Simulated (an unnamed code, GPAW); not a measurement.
# Locating the muon in CsCaF3

Positive muons stop in CsCaF3. The zero-field polarisation below is simulated for a site relaxed by PBE, from the dipoles of the nearest spin-1/2 nuclei alone.

Zero field, powder, muon with the nuclei of the cluster table alone, static positions. The muon polarisation, P(t) by time:

```csv
time (μs),"muon polarisation, P(t)"
0.0,1
0.5,0.566
1.0,0.140
1.5,0.464
2.0,0.684
2.5,0.366
3.0,0.280
3.5,0.461
4.0,0.289
4.5,0.178
5.0,0.584
5.5,0.687
6.0,0.180
6.5,0.148
7.0,0.741
7.5,0.770
8.0,0.234
8.5,0.227
9.0,0.581
9.5,0.485
10.0,0.328
10.5,0.534
11.0,0.491
11.5,0.191
12.0,0.459
12.5,0.925
13.0,0.601
13.5,0.0969
14.0,0.400
14.5,0.787
15.0,0.446
```

**Question.** Which nuclei are coupled to the muon, and how far away are they?

The cluster is ¹⁹F at 1.15 Å and ¹⁹F at 1.15 Å. The muon's nearest atoms: F 1.15 Å, F 1.15 Å, Ca 2.27 Å, Cs 2.75 Å. Other geometries may fit nearly as well.

Wall times in the study that this comes from, which may hold more runs than are used here (Cs4Ca4HF12, 21 atoms, k-mesh 2×2×2), on shared hosts:

| program | run | level | charge | cutoff | hardware | runs | wall time |
| --- | --- | --- | --- | --- | --- | --- | --- |
| unnamed code | relaxation of atoms | PBE | +1 | 420 eV | 4 threads of Arm Neoverse V2 | 2 | 30 to 44 s each |
| unnamed code | relaxation of atoms | PBE, spin-polarised | 0 | 420 eV | 4 threads of Arm Neoverse V2 | 2 | 41 s to 2.3 min each |

[Logs are printed without paths, hosts, clocks, repeated set-up lines and the standing remarks that a program may print on its own settings, such as how far it seeks lower states.]

[Hosts, paths, dates, database ids (printed as entryN), source tags and the programs' standing remarks are cut or masked in the printed files.]
